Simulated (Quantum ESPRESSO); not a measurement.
# GdIn3: which magnetic order is lowest

Does GdIn3 prefer parallel or opposed moments, or none?

Method: PBE with U = 6 eV on Gd f (atomic projectors); plane waves with SSSP 1.3 efficiency PBE potentials, no spin-orbit coupling, in Quantum ESPRESSO 7.5.

Report form: the programs' logs are mostly left out.

## 1. Starting point

Symmetry: Pm-3m, No. 221, cubic system. The conventional cell has a = 4.639 Å, b = 4.639 Å, c = 4.639 Å, α = 90.00°, β = 90.00°, γ = 90.00°. Gd has 12 In at 3.28 Å nearest. Nearest to In lie 4 Gd at 3.28 Å and 8 In at 3.28 Å. Farther neighbours are not listed.

The cell comes from Materials Project 2023-11-01, a database of computed structures, and need not be the stable phase.

## 2. Run 1, typed as ferro +

The signs are those of the starting moments on the seeded atoms, the atoms that are given a moment.

The input, pw.in:

```
&CONTROL
  calculation = 'scf'
  prefix = 'pwscf'
  outdir = './tmp'
  pseudo_dir = './pseudo'
  disk_io = 'nowf'
/
&SYSTEM
  ibrav = 0
  celldm(1) = 8
  nat = 4
  ntyp = 2
  ecutwfc = 50
  ecutrho = 400
  nbnd = 41
  occupations = 'smearing'
  smearing = 'fd'
  degauss = 0.00367493
  nspin = 2
  starting_magnetization(1) = 0.3889
  starting_magnetization(2) = 0
/
&ELECTRONS
  conv_thr = 8d-09
  electron_maxstep = 150
  mixing_beta = 0.3
/
ATOMIC_SPECIES
Gd    157.2500 Gd.paw.z_18.atompaw.wentzcovitch.v1.2.upf
In    114.8180 In.pbe-dn-rrkjus_psl.0.2.2.UPF
CELL_PARAMETERS alat
   1.0958853136559    0.0000000000000    0.0000000000000
   0.0000000000000    1.0958853136559    0.0000000000000
   0.0000000000000    0.0000000000000    1.0958853136559
ATOMIC_POSITIONS crystal
Gd      0.0000000000    0.0000000000    0.0000000000
In      0.5000000000    0.0000000000    0.5000000000
In      0.0000000000    0.5000000000    0.5000000000
In      0.5000000000    0.5000000000    0.0000000000
K_POINTS automatic
8 8 8 0 0 0
HUBBARD {atomic}
U Gd-4f 6.0000
```

Started as:

```sh
OMP_NUM_THREADS=1 mpirun -n 8 pw.x -nk 8 -in pw.in > pw.out
```

Wall time 4 min (8 MPI ranks of Intel Xeon at 2.50GHz (Skylake/Cascade Lake), shared host); peak memory 2.2 GiB; 23 min of CPU time.

Spin moment in the atom's sphere by atom:

```tsv
atom	spin moment in the atom's sphere (μB)
Gd1	7.14
In2	-0.01
In3	-0.01
In4	-0.01
```

Numbers from this step:

```yaml
smearing_term_ts: 0.01320 eV
magnetization: 7.165 μB
absolute_magnetization: 7.324 μB
final_state: ferromagnetic
```

## 3. Start 2: antiferro q=(0,1/2,1/2) +−

This order needs a doubled cell of 8 atoms. The wavevector q is in fractions of the reciprocal vectors of the crystal's primitive cell, as the cells of these inputs are built from it; moments change sign between cells as cos(2π q·R).

The input, pw.in:

```
&CONTROL
  calculation = 'scf'
  prefix = 'pwscf'
  outdir = './tmp'
  pseudo_dir = './pseudo'
  disk_io = 'nowf'
/
&SYSTEM
  ibrav = 0
  celldm(1) = 8
  nat = 8
  ntyp = 3
  ecutwfc = 50
  ecutrho = 400
  nbnd = 71
  occupations = 'smearing'
  smearing = 'fd'
  degauss = 0.00367493
  nspin = 2
  starting_magnetization(1) = 0.3889
  starting_magnetization(2) = -0.3889
  starting_magnetization(3) = 0
/
&ELECTRONS
  conv_thr = 1.6d-08
  electron_maxstep = 150
  mixing_beta = 0.3
/
ATOMIC_SPECIES
Gd1   157.2500 Gd.paw.z_18.atompaw.wentzcovitch.v1.2.upf
Gd2   157.2500 Gd.paw.z_18.atompaw.wentzcovitch.v1.2.upf
In    114.8180 In.pbe-dn-rrkjus_psl.0.2.2.UPF
CELL_PARAMETERS alat
   1.0958853136559    0.0000000000000    0.0000000000000
   0.0000000000000    2.1917706273118    0.0000000000000
   0.0000000000000    1.0958853136559    1.0958853136559
ATOMIC_POSITIONS crystal
Gd1     0.0000000000    0.0000000000    0.0000000000
Gd2     0.0000000000    0.5000000000    0.0000000000
In      0.5000000000    0.7500000000    0.5000000000
In      0.5000000000    0.2500000000    0.5000000000
In      0.0000000000    0.0000000000    0.5000000000
In      0.0000000000    0.5000000000    0.5000000000
In      0.5000000000    0.2500000000    0.0000000000
In      0.5000000000    0.7500000000    0.0000000000
K_POINTS automatic
8 4 8 0 0 0
HUBBARD {atomic}
U Gd1-4f 6.0000
U Gd2-4f 6.0000
```

The job ended after 16 min (8 MPI ranks; peak memory 4.2 GiB; 1.8 h of CPU time).

Spin moment in the atom's sphere by atom:

```tsv
atom	spin moment in the atom's sphere (μB)
Gd1	7.20
Gd2	-7.20
In3	0.00
In4	0.00
In5	0.00
In6	0.00
In7	0.00
In8	0.00
```

This step gave:

| Property | Result |
| --- | --- |
| smearing term TS | 0.02095 eV |
| magnetization | 0 μB |
| absolute magnetization | 14.96 μB |
| final state | antiferromagnetic |

## 4. Run 3 (no spin polarisation)

The input, pw.in:

```
&CONTROL
  calculation = 'scf'
  prefix = 'pwscf'
  outdir = './tmp'
  pseudo_dir = './pseudo'
  disk_io = 'nowf'
/
&SYSTEM
  ibrav = 0
  celldm(1) = 8
  nat = 4
  ntyp = 2
  ecutwfc = 50
  ecutrho = 400
  nbnd = 38
  occupations = 'smearing'
  smearing = 'fd'
  degauss = 0.00367493
/
&ELECTRONS
  conv_thr = 8d-09
  electron_maxstep = 150
  mixing_beta = 0.3
/
ATOMIC_SPECIES
Gd    157.2500 Gd.paw.z_18.atompaw.wentzcovitch.v1.2.upf
In    114.8180 In.pbe-dn-rrkjus_psl.0.2.2.UPF
CELL_PARAMETERS alat
   1.0958853136559    0.0000000000000    0.0000000000000
   0.0000000000000    1.0958853136559    0.0000000000000
   0.0000000000000    0.0000000000000    1.0958853136559
ATOMIC_POSITIONS crystal
Gd      0.0000000000    0.0000000000    0.0000000000
In      0.5000000000    0.0000000000    0.5000000000
In      0.0000000000    0.5000000000    0.5000000000
In      0.5000000000    0.5000000000    0.0000000000
K_POINTS automatic
8 8 8 0 0 0
HUBBARD {atomic}
U Gd-4f 6.0000
```

Elapsed: 6.3 min, on 8 MPI ranks; peak memory 1.9 GiB; 44 min of CPU time.

This step gave:

| Item | Value |
| --- | --- |
| smearing term TS | 0.1410 eV |
| final state | non-magnetic (no spin polarisation) |

## 5. The states side by side

An order is kept where moments of 0.15 μB or more survive with the typed signs; meshes match where a doubled cell samples the same k points as the first cell.

Orders:

```tsv
start	final state	typed order kept	energy over the lowest (meV a seeded atom)	largest site moment (μB)	net moment (μB a cell of the first run)	mesh matched	CPU time (s)
ferro +	ferromagnetic	yes	19.82	7.137	7.165	yes	1376
antiferro q=(0,1/2,1/2) +-	antiferromagnetic	yes	0	7.2	0	yes	6585
no spin polarisation	non-magnetic	-	10974	0	0	yes	2646
```

## 6. Occupations of the corrected shells in the lowest state

Occupations of the Hubbard shells:

```tsv
block	type	shell	spin	electrons	occupation numbers
1	Gd1	4f	up	7.011	1.001 1.001 1.001 1.002 1.002 1.002 1.002
1	Gd1	4f	down	0.0184	0.002 0.002 0.002 0.002 0.003 0.003 0.003
2	Gd2	4f	up	0.0184	0.002 0.002 0.002 0.002 0.003 0.003 0.003
2	Gd2	4f	down	7.011	1.001 1.001 1.001 1.002 1.002 1.002 1.002
```

## 7. Results

```
lowest state found                       : antiferromagnetic (from antiferro q=(0,1/2,1/2) +-)
largest site moment                      : 7.20 μB
next state with moments                  : ferromagnetic, 19.8 meV a seeded atom higher
state without moments (under the same U) : 10974 meV a seeded atom higher
```

What this shows: Under a U the spinless run pays the Hubbard penalty of a partly filled shell, so its energy overstates what forming the moments gains. This is the lowest of 3 collinear or spinless starts, no proof of the ground state. The 4f shell is half filled, so the spin-only picture is fair.

[Logs and program files are shortened in this print: banners, set-up blocks, solver, clock and traceback lines can be left out without a mark of their own.]

[Logs are printed without paths, hosts, clocks, repeated set-up lines and the standing remarks that a program may print on its own settings, such as how far it seeks lower states.]

[Hosts, paths, dates, database ids (printed as entryN), source tags and the programs' standing remarks are cut or masked in the printed files.]

[Where a cell is said to come from a database of computed structures, the database is the Materials Project.]
